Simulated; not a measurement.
# TiAl2O5 (Cmcm): V_O (site 2), q = +1

How does the lattice of TiAl2O5 (Cmcm) respond to V_O (site 2) at charge +1, and which states lie at the filling edge? The model is a cell of 128 host atoms with 1 O taken out.

Calculated with an electronic-structure code; plane-wave PAW DFT, PBEsol; relaxation and single points of a defect supercell at fixed charge in a uniform background.

**1. The starting structure**

The cell holds 127 atoms: 16 Ti, 32 Al and 79 O. Its edges and angles: a = 14.415 Å, b = 10.030 Å, c = 9.641 Å, α = 90.0°, β = 90.0°, γ = 111.1°. It derives from TiAl2O5 (space group Cmcm). Nearest the centre at fractional (0.547, 0.688, 0.433): Al54 at 1.86 Å, Al86 at 1.86 Å, Al85 at 2.00 Å, Ti81 at 2.13 Å, O57 at 2.50 Å, O89 at 2.50 Å, O94 at 2.55 Å, O61 at 2.56 Å. The cell carries charge +1.

Known beforehand: the electronic dielectric constant, (4.04, 4.01, 4.42), and the static one, (10.47, 9.50, 23.16), from a response run on this crystal (DFPT, PBEsol) at that run's own cell.

The cell's shortest repeat is 9.6 Å.

The run is spin-polarised, with the moment locked to 1 μB.

**2. Relaxation, PBEsol**

Each atom starts 0.03 Å or so off its site in a random direction. Forces are taken at the zone centre alone. The cell holds 1 electron fewer than the neutral one, with a uniform background that keeps it neutral on the whole. The electron count is odd, so at least one spin is unpaired; this run locks the moment at 1 μB.

qp1_M1.relax_smeared/input.yaml

```yaml
crystal:
  lattice:
    - [-3.60384442, 0.0, 0.0]
    - [1.80192221, -4.68023233, 0.0]
    - [0.0, 0.0, 9.64149422]
  atoms:
    - { symbol: Ti, position: [0.31511455, 0.6302291, 0.25] }
    - { symbol: Ti, position: [0.68488545, 0.3697709, 0.75] }
    - { symbol: Al, position: [0.3592375, 0.71847499, 0.94385021] }
    - { symbol: Al, position: [0.6407625, 0.28152501, 0.05614979] }
    - { symbol: Al, position: [0.3592375, 0.71847499, 0.55614979] }
    - { symbol: Al, position: [0.6407625, 0.28152501, 0.44385021] }
    - { symbol: O, position: [0.18764941, 0.37529883, 0.06674334] }
    - { symbol: O, position: [0.81235059, 0.62470117, 0.93325666] }
    - { symbol: O, position: [0.81235059, 0.62470117, 0.56674334] }
    - { symbol: O, position: [0.18764941, 0.37529883, 0.43325666] }
    - { symbol: O, position: [0.4553213, 0.91064261, 0.11760341] }
    - { symbol: O, position: [0.5446787, 0.08935739, 0.88239659] }
    - { symbol: O, position: [0.7357844, 0.47156881, 0.25] }
    - { symbol: O, position: [0.2642156, 0.52843119, 0.75] }
    - { symbol: O, position: [0.4553213, 0.91064261, 0.38239659] }
    - { symbol: O, position: [0.5446787, 0.08935739, 0.61760341] }
  supercell: [4, 2, 1]
  defects: [{ vacancy: 89 }]
total_charge: 1
basis:
  ecutwfc: 420
  xc_grid: 2
hamiltonian:
  xc: pbesol
kpoints:
  mp_grid: { grid: [1, 1, 1] }
magnetization:
  spin_polarized: true
  initial_magnetization: 1
  spin_locking: { lock_magnetization: hard }
scf:
  occupations: { method: fermi_dirac, width: 0.01 }
  max_iter: 80
output:
  forces: true
  charged_corrections: { epsilon: [4.04, 4.01, 4.42], static_epsilon: [10.47, 9.5, 23.16] }
relax:
  f_tol: 0.01
  max_steps: 80
  random_displacement: { amplitude: 0.03, seed: 7 }
checkpoint:
  write: "../qp1_M1.relax_smeared.run"
  compress: false
  write_wavefunctions: true
  write_every: 100000
```

On the command line:

```sh
$ dft run input.yaml --threads 4 --pin off --max-ram 15073MiB --backend cpu --events-out ev --progress --plain --runs-dir out
```

Numbers of over 12 decimals in the logs are rounded to 6 here.

The program printed:

```text
[... repeated set-up lines and file paths are left out, and long positions are rounded to six places ...]
Engine: dft, aarch64-unknown-linux-gnu
Pseudopotentials: kind: paw
Pseudopotential: Ti, paw, valence charge 12, recommended cutoff 420 eV (normal), Ti.paw
Pseudopotential: Al, paw, valence charge 3, recommended cutoff 420 eV (normal), Al.paw
Pseudopotential: O, paw, valence charge 6, recommended cutoff 420 eV (normal), O.paw
Functional definition: PBEsol
  exchange = pbesol_x
  correlation = pbesol_c
Crystal: 127 atoms, lattice volume = 1300.971 Å³
Basis set: ecut = 420 eV, 25385 PW (Γ), exchange–correlation on 200×144×144 points (8 copies of the dense FFT grid, shifted against one another)
Bands: 508, of which v1, the nominal top of the filled ones, is band 381 counted from 1 (380 counted from 0)
Symmetry: 1 space group operations
k-points: 1
Non-local potential: Ti, projectors of the file, l = 0: 3, l = 1: 2, l = 2: 3, l = 3: 1
Non-local potential: Al, projectors of the file, l = 0: 2, l = 1: 2, l = 2: 1
Non-local potential: O, projectors of the file, l = 0: 2, l = 1: 2, l = 2: 1
PAW form: soft (Blöchl's): semilocal exchange-correlation on the pseudo side does not see the compensation charge
PAW frozen core: Ti, regenerated for the run's functional, and the local potential with it (the file was generated under x = pbe(κ = 0.804, μ = 0.219515), c = pbe(β = 0.066725))
PAW frozen core: Al, regenerated for the run's functional, and the local potential with it (the file was generated under x = pbe(κ = 0.804, μ = 0.219515), c = pbe(β = 0.066725))
PAW frozen core: O, regenerated for the run's functional, and the local potential with it (the file was generated under x = pbe(κ = 0.804, μ = 0.219515), c = pbe(β = 0.066725))
PAW one-centre angular grid: Ti, 590 points (default); XC on 64 Gauss nodes
PAW one-centre angular grid: Al, 110 points (default); XC on 64 Gauss nodes
PAW one-centre angular grid: O, 110 points (default); XC on 64 Gauss nodes
Initial density: superposition of atomic densities (chi_scale 0.1, normalization cell, long waves kept (reshape's long-wave potential 0.27 eV rms))
Starting moments: Σ|m| = 1 μB on 127 of 127 sites
Initial wavefunctions: pseudopotential atomic-orbital guess
Functional: x = pbesol(κ = 0.804, μ = 0.123457), c = pbesol(β = 0.046)
SCF iter   1: F=—  HF=-100910.376219 eV  |F-HF|=—  |Δ(HF+E_count)|=         —  Δρ=4.60e-2 (↑4.60e-2 ↓4.38e-2)  dr2=1.57e2  dr2_m=4.14e-1  M=1.000 μB ∫|m|=1.055 μB  β_m=0.30  ethr=3.10e-3  ⟨swp⟩=6.0  Hψ=3954  notcnv=0  defer=206
preconditioner: auto → Resta (q_TF=auto, 2.495 Å⁻¹)  ε∞=5.4  [insulator: Δε(μ)=0.168 eV  Ē_g=12.348 eV  σ=0.010 eV  W_gap=1.00  n_scr=328 (ndim 8)  ℏωp=25.9 eV  f_vac=0.000  D(μ)=0.05/eV (n_scr^D=0)  ε∞_Penn≈5.4]
spin=Collinear: Resta preconditioning applied to the charge; magnetization (m = ρ↑ − ρ↓) channel mixes plain (no charge-response kernel on spin).
SCF iter   2: F=—  HF=-100883.309074 eV  |F-HF|=—  |Δ(HF+E_count)|=    2.71e1  Δρ=2.74e-2 (↑2.71e-2 ↓2.74e-2)  dr2=5.22e1  dr2_m=6.41e-2  M=1.000 μB ∫|m|=1.036 μB  β_m=0.45  ethr=3.10e-3  ⟨swp⟩=2.0  Hψ=1924  notcnv=0  defer=232
SCF iter   3: F=—  HF=-100871.831217 eV  |F-HF|=—  |Δ(HF+E_count)|=    1.15e1  Δρ=1.97e-2 (↑1.97e-2 ↓1.87e-2)  dr2=2.37e1  dr2_m=3.12e-2  M=1.000 μB ∫|m|=1.035 μB  β_m=0.42  ethr=3.10e-3  ⟨swp⟩=4.5  Hψ=2753  notcnv=0  defer=246
SCF iter   4: F=—  HF=-100868.807449 eV  |F-HF|=—  |Δ(HF+E_count)|=    3.02e0  Δρ=8.24e-3 (↑8.24e-3 ↓8.22e-3)  dr2=2.55e0  dr2_m=4.00e-3  M=1.000 μB ∫|m|=1.042 μB  β_m=0.54  ethr=3.10e-3  ⟨swp⟩=3.5  Hψ=2325  notcnv=0  defer=246
SCF iter   5: F=—  HF=-100868.701418 eV  |F-HF|=—  |Δ(HF+E_count)|=   1.06e-1  Δρ=4.16e-3 (↑4.16e-3 ↓4.16e-3)  dr2=1.07e0  dr2_m=4.34e-4  M=1.000 μB ∫|m|=1.039 μB  β_m=0.49  ethr=3.35e-4  ⟨swp⟩=4.5  Hψ=2138  notcnv=0  defer=247
SCF iter   6: F=—  HF=-100868.613339 eV  |F-HF|=—  |Δ(HF+E_count)|=   8.81e-2  Δρ=1.31e-3 (↑1.31e-3 ↓1.22e-3)  dr2=1.13e-1  dr2_m=3.42e-4  M=1.000 μB ∫|m|=1.052 μB  β_m=0.61  ethr=1.41e-4  ⟨swp⟩=4.0  Hψ=1213  notcnv=0  defer=247
SCF iter   7: F=—  HF=-100868.662880 eV  |F-HF|=—  |Δ(HF+E_count)|=   4.95e-2  Δρ=5.62e-4 (↑5.62e-4 ↓5.57e-4)  dr2=2.30e-2  dr2_m=2.66e-5  M=1.000 μB ∫|m|=1.039 μB  β_m=0.77  ethr=1.49e-5  ⟨swp⟩=4.0  Hψ=1591  notcnv=0  defer=247
SCF iter   8: F=—  HF=-100868.687052 eV  |F-HF|=—  |Δ(HF+E_count)|=   2.42e-2  Δρ=4.50e-4 (↑4.50e-4 ↓4.40e-4)  dr2=1.20e-2  dr2_m=3.05e-5  M=1.000 μB ∫|m|=1.037 μB  β_m=0.69  ethr=3.02e-6  ⟨swp⟩=3.0  Hψ=1424  notcnv=0  defer=247
SCF iter   9: F=—  HF=-100868.688307 eV  |F-HF|=—  |Δ(HF+E_count)|=   1.26e-3  Δρ=2.09e-4 (↑2.09e-4 ↓1.80e-4)  dr2=2.49e-3  dr2_m=2.26e-5  M=1.000 μB ∫|m|=1.037 μB  β_m=0.71  ethr=1.58e-6  ⟨swp⟩=3.5  Hψ=1506  notcnv=0  defer=247
SCF iter  10: F=—  HF=-100868.689978 eV  |F-HF|=—  |Δ(HF+E_count)|=   1.67e-3  Δρ=1.03e-4 (↑1.03e-4 ↓8.79e-5)  dr2=4.86e-4  dr2_m=7.27e-6  M=1.000 μB ∫|m|=1.037 μB  β_m=0.65  ethr=3.27e-7  ⟨swp⟩=2.0  Hψ=1474  notcnv=0  defer=247
SCF iter  11: F=—  HF=-100868.690035 eV  |F-HF|=—  |Δ(HF+E_count)|=   5.67e-5  Δρ=3.35e-5 (↑3.10e-5 ↓3.35e-5)  dr2=5.07e-5  dr2_m=1.44e-6  M=1.000 μB ∫|m|=1.037 μB  β_m=0.70  ethr=6.39e-8  ⟨swp⟩=2.0  Hψ=1537  notcnv=0  defer=247
SCF iter  12: F=—  HF=-100868.690055 eV  |F-HF|=—  |Δ(HF+E_count)|=   1.98e-5  Δρ=2.43e-5 (↑2.43e-5 ↓2.08e-5)  dr2=2.63e-5  dr2_m=2.45e-7  M=1.000 μB ∫|m|=1.037 μB  β_m=0.64  ethr=6.67e-9  ⟨swp⟩=2.0  Hψ=1530  notcnv=0  defer=247
SCF iter  13: F=-100868.690061 eV  HF=-100868.690060 eV  |F-HF|=9.77e-7  |Δ(HF+E_count)|=   5.13e-6  Δρ=6.46e-6 (↑6.46e-6 ↓6.13e-6)  dr2=2.24e-6  dr2_m=9.74e-9  M=1.000 μB ∫|m|=1.037 μB  ethr=3.29e-10  ⟨swp⟩=2.0  Hψ=3142  notcnv=0
SCF 1 converged in 13 iterations: F = -100868.690061 eV  dr2 = 2.24e-6
  greatest PAW one-centre occupation: 0.999 electrons in one spin orbital (limit 2), on the Ti atom at site 65 (counted from 0), in its partial waves of l = 0
relax step   1: F+E_penalty+E_count = -100868.69006086 eV  Δ(F+E_penalty+E_count) = +0.000e0 eV  max|allowed force component| = 2.664e0 eV/Å  Δτ_max = 0.0000 Å  (13 SCF iters, dr2 threshold 2.50e-6 eV, accepted)
[... the SCF cycles and remarks between the steps are left out from here to the last step ...]
relax step   2: F+E_penalty+E_count = -100870.03465137 eV  Δ(F+E_penalty+E_count) = -1.345e0 eV  max|allowed force component| = 1.348e0 eV/Å  Δτ_max = 0.0823 Å  (6 SCF iters, dr2 threshold 1.00e-4 eV, accepted)
relax step   3: F+E_penalty+E_count = -100870.66929532 eV  Δ(F+E_penalty+E_count) = -6.346e-1 eV  max|allowed force component| = 2.989e-1 eV/Å  Δτ_max = 0.1081 Å  (8 SCF iters, dr2 threshold 1.00e-4 eV, accepted)
relax step   4: F+E_penalty+E_count = -100870.69338976 eV  Δ(F+E_penalty+E_count) = -2.409e-2 eV  max|allowed force component| = 1.220e-1 eV/Å  Δτ_max = 0.0278 Å  (7 SCF iters, dr2 threshold 5.58e-6 eV, accepted)
relax step   5: F+E_penalty+E_count = -100870.69699882 eV  Δ(F+E_penalty+E_count) = -3.609e-3 eV  max|allowed force component| = 2.382e-2 eV/Å  Δτ_max = 0.0115 Å  (7 SCF iters, dr2 threshold 9.31e-7 eV, accepted)
SCF iter   1: F=—  HF=-100870.696158 eV  |F-HF|=—  |Δ(HF+E_count)|=         —  Δρ=7.77e-5 (↑7.77e-5 ↓7.63e-5)  dr2=2.23e-4  dr2_m=2.14e-6  M=1.000 μB ∫|m|=1.067 μB  β_m=0.30  ethr=3.80e-7  ⟨swp⟩=4.0  Hψ=2313  notcnv=0  defer=227
SCF iter   2: F=—  HF=-100870.696144 eV  |F-HF|=—  |Δ(HF+E_count)|=   1.49e-5  Δρ=5.46e-5 (↑5.46e-5 ↓5.34e-5)  dr2=1.08e-4  dr2_m=1.21e-6  M=1.000 μB ∫|m|=1.067 μB  β_m=0.61  ethr=2.93e-8  ⟨swp⟩=1.5  Hψ=1171  notcnv=0  defer=227
SCF iter   3: F=—  HF=-100870.696108 eV  |F-HF|=—  |Δ(HF+E_count)|=   3.52e-5  Δρ=2.15e-5 (↑2.15e-5 ↓2.04e-5)  dr2=2.49e-5  dr2_m=9.75e-8  M=1.000 μB ∫|m|=1.067 μB  β_m=0.54  ethr=1.42e-8  ⟨swp⟩=2.0  Hψ=1511  notcnv=0  defer=227
SCF iter   4: F=—  HF=-100870.697225 eV  |F-HF|=—  |Δ(HF+E_count)|=   1.12e-3  Δρ=5.55e-6 (↑5.55e-6 ↓5.45e-6)  dr2=1.62e-6  dr2_m=5.83e-9  M=1.000 μB ∫|m|=1.067 μB  β_m=0.58  ethr=3.28e-9  ⟨swp⟩=2.0  Hψ=1511  notcnv=0  defer=227
SCF iter   5: F=—  HF=-100870.697225 eV  |F-HF|=—  |Δ(HF+E_count)|=   1.02e-7  Δρ=2.65e-6 (↑2.65e-6 ↓2.64e-6)  dr2=3.52e-7  dr2_m=3.02e-9  M=1.000 μB ∫|m|=1.067 μB  β_m=0.63  ethr=2.12e-10  ⟨swp⟩=2.0  Hψ=1509  notcnv=0  defer=227
iter 6 did not close the SCF: its close was put off for a magnetic moment that had not settled (scf_convergence_deferred on its scf_iter line)
SCF iter   6: F=-100870.697225 eV  HF=-100870.697225 eV  |F-HF|=1.30e-8  |Δ(HF+E_count)|=   1.85e-8  Δρ=1.04e-6 (↑1.04e-6 ↓1.02e-6)  dr2=5.58e-8  dr2_m=9.73e-10  M=1.000 μB ∫|m|=1.067 μB  β_m=0.65  ethr=1.31e-11  ⟨swp⟩=3.5  Hψ=2542  notcnv=0
SCF iter   7: F=-100870.697225 eV  HF=-100870.697225 eV  |F-HF|=9.08e-9  |Δ(HF+E_count)|=   1.19e-8  Δρ=6.11e-7 (↑6.11e-7 ↓5.75e-7)  dr2=1.99e-8  dr2_m=2.50e-10  M=1.000 μB ∫|m|=1.067 μB  ethr=7.33e-12  ⟨swp⟩=1.0  Hψ=2548  notcnv=0
SCF 6 converged in 7 iterations: F = -100870.697225 eV  dr2 = 1.99e-8
relax step   6: F+E_penalty+E_count = -100870.69722495 eV  Δ(F+E_penalty+E_count) = -2.261e-4 eV  max|allowed force component| = 7.396e-3 eV/Å  Δτ_max = 0.0030 Å  (7 SCF iters, accepted)
NSCF: frozen V_eff on 1 k-points
the band table was solved once a step of the walk had ended and its energy, with any forces and stress, was formed, with the checks that follow a solve (4193 applications of the Hamiltonian). They found nothing against the state; [...]
SCF converged after 7 iterations
Stability checked in part: among states of this total moment the steps that led to this state did not find it unstable. No probe was made; neither looks for a lower state of another moment (fixed_total_moment; see scf.lower_state_search)
Magnetization: 1.0000 μB (381.0000 up, 380.0000 down)
Absolute magnetization: 1.0698 μB (∫|ρ↑−ρ↓|, with the PAW one-centre terms)
Spin contamination: 0.0023 ħ² per cell (⟨S²⟩ above its minimum at these occupations)
Per-site moments (μB) at R_I (Å): [(0.00112669, 0.754906), (0.00018827, 0.752530), (2.977977529292353e-5, 0.756664), [... 124 left out ...]
Free energy (F): -100870.697225 eV
Harris-Foulkes:  -100870.697225 eV  (|F-HF|=9.08e-9)
Internal energy: -100870.697225 eV  (E = F + TS)
E sigma→0 (E₀):  -100870.697225 eV
Fermi energy:    9.558174 (↑ 9.558787, ↓ 8.290989) eV
--- Per-component energies (eV) ---
  E_band       = -3758.363962
  E_kinetic    = 19188.136854
  E_local      = -49305.533626  (includes V_loc(G=0)·N_el)
  E_nonlocal   = 4171.083970
  E_hartree    = 19101.823784
  E_xc         = -8648.940076
  E_vxc        = -10378.459274  (∫ρ·V_xc dr)
  E_paw        = -42937.386217  (= ΣΔE_a)
  E_vpaw       = -5637.437933  (= ΣTr[D̂ρ^β])
  E_aug_tail   = 0.198106  (compensation charges beyond the density's cutoff)
  E_ewald      = -42445.710363
  E_core_change = 5.630343  (= ΣΔE_core)
  E_smearing   = -0.000000  (= −TS)
  E_closure    = 0.000000  (closes the sum)
  E_deformation_potential = 16.959090  (in the stress; not in F)
  Σ components = -100870.697225   (vs F -100870.697225, Δ=0.00e0)
--- Forces (eV/Å), atoms counted from 1 ---
  atom   1  Ti     0.00166821     0.00020056     0.00059602
  atom   2  Ti     0.00036793     0.00012402    -0.00071355
  [... 51 atoms left out ...]
  atom  54  Al    -0.00137652    -0.00156416     0.00339108
  [... 2 atoms left out ...]
  atom  57  O     -0.00050177    -0.00222887    -0.00253849
  [... 3 atoms left out ...]
  atom  61  O     -0.00552650     0.00161153     0.00307563
  [... 2 atoms left out ...]
  atom  64  O      0.00002724    -0.00006177    -0.00188972
  [... 16 atoms left out ...]
  atom  81  Ti    -0.00348648    -0.00359412    -0.00552398
  [... 3 atoms left out ...]
  atom  85  Al    -0.00137374    -0.00438854     0.00187234
  atom  86  Al    -0.00739603     0.00229342     0.00144456
  [... 2 atoms left out ...]
  atom  89  O      0.00351593     0.00240681    -0.00164387
  [... 2 atoms left out ...]
  atom  92  O      0.00637285     0.00176520     0.00085140
  [... 1 atom left out ...]
  atom  94  O      0.00297755     0.00011838    -0.00103560
  [... 33 atoms left out ...]
  max |Σ_I F_I| component: 6.48e-5 eV/Å
--- Charged-cell corrections in eV (Makov–Payne, q = +1.000 e, ε = [10.470, 9.500, 23.160]) ---
  F (periodic)     = -100870.697225  (uncorrected; the corrections below are reported, never added to it)
  E_corr1          = +0.119534  (monopole, q²α_M/2ε̄L, of the cell on which ε is isotropic)
  F Makov-Payne    = -100870.577691  (F + E_corr1; no measured alignment; for a localised charge, not one spread in a band: unchecked)
  no potential alignment in this run, which stands beside a crystal: run the host's input off dft write-host-input, and read the two finished runs by dft place-levels (neither reads a slab, a wire or a sheet, whose cell leaves a vacuum)
--- Band table (eV) ---
  k-point 0 ↑: bands = ["-49.2662", "-49.2585", "-49.2294", "-49.2170", [... 500 left out ...] "17.3862", "17.3960", "17.4958", "17.5541"]
  k-point 0 ↓: bands = ["-49.2334", "-49.2232", "-49.2129", "-49.1948", [... 500 left out ...] "17.3989", "17.4096", "17.5544", "17.5869"]
--- Relaxed structure (6 steps of the walk, 6 accepted, 0 SCFs on fresh bases) ---
  F+E_penalty+E_count = -100870.69722495 eV   max|allowed force component| = 7.396e-3 eV/Å
  atoms:
    - { symbol: Ti, position: [0.078730, 0.315263, 0.250188] }
    - { symbol: Ti, position: [0.170765, 0.184160, 0.749597] }
    [... 51 atoms left out ...]
    - { symbol: Al, position: [0.400687, 0.635810, 0.442618] }
    [... 2 atoms left out ...]
    - { symbol: O, position: [0.456845, 0.803080, 0.557374] }
    [... 3 atoms left out ...]
    - { symbol: O, position: [0.436110, 0.730920, 0.261616] }
    [... 2 atoms left out ...]
    - { symbol: O, position: [0.389233, 0.543042, 0.615138] }
    [... 16 atoms left out ...]
    - { symbol: Ti, position: [0.579476, 0.818474, 0.245747] }
    [... 3 atoms left out ...]
    - { symbol: Al, position: [0.592654, 0.871649, 0.568186] }
    - { symbol: Al, position: [0.667436, 0.637615, 0.442502] }
    [... 2 atoms left out ...]
    - { symbol: O, position: [0.695038, 0.804835, 0.557691] }
    [... 2 atoms left out ...]
    - { symbol: O, position: [0.679816, 0.732428, 0.261077] }
    [... 1 atom left out ...]
    - { symbol: O, position: [0.611967, 0.949090, 0.387470] }
    [... 33 atoms left out ...]
```

It took 3.3 min on 4 threads of Arm Neoverse V2, shared host; peak memory 3.9 GiB; 13 min of CPU time.

Relaxation path:

```
step  energy less that of the first step (eV)  largest force component (eV/Å)
   1                                   0.0000                          2.6638
   2                                  -1.3446                          1.3483
   3                                  -1.9792                          0.2989
   4                                  -2.0033                          0.1220
   5                                  -2.0069                          0.0238
   6                                  -2.0072                          0.0074
```

The atoms that moved most (Å, from the sites as typed, ahead of the random displacement):

```
atom      dx      dy      dz  length
Al85   0.003  -0.116   0.116   0.164
 O57  -0.088   0.087  -0.091   0.154
 O89   0.088   0.071  -0.088   0.143
 O61  -0.049   0.046   0.112   0.130
Al54   0.118   0.047  -0.012   0.128
Al86  -0.116   0.030  -0.013   0.121
 O92   0.047   0.032   0.106   0.121
Ti66  -0.001  -0.075   0.027   0.079
```

The largest force component ends at 0.0074 eV/Å, within the tolerance of 0.01 eV/Å. The energy fell by 2.01 eV, counted from the randomly displaced start.

The atoms nearest to the centre after the run:

```
atom  distance (Å)
Al86         1.976
Al54         1.983
Al85         2.158
Ti81         2.184
 O57         2.353
 O89         2.362
 O61         2.445
 O92         2.451
 O94         2.487
```

(Part 1 of 2 ends here.)

[Logs are printed without paths, hosts, clocks, repeated set-up lines and the standing remarks that a program may print on its own settings, such as how far it seeks lower states.]

[Hosts, paths, dates, database ids (printed as entryN), source tags and the programs' standing remarks are cut or masked in the printed files.]

[A defect's name tells the site on which it was built; relaxed atoms can leave that site.]

[For some hosts the program warned that the k-mesh of the response run may be too coarse for force constants and the static dielectric constant; such warnings are not shown here.]
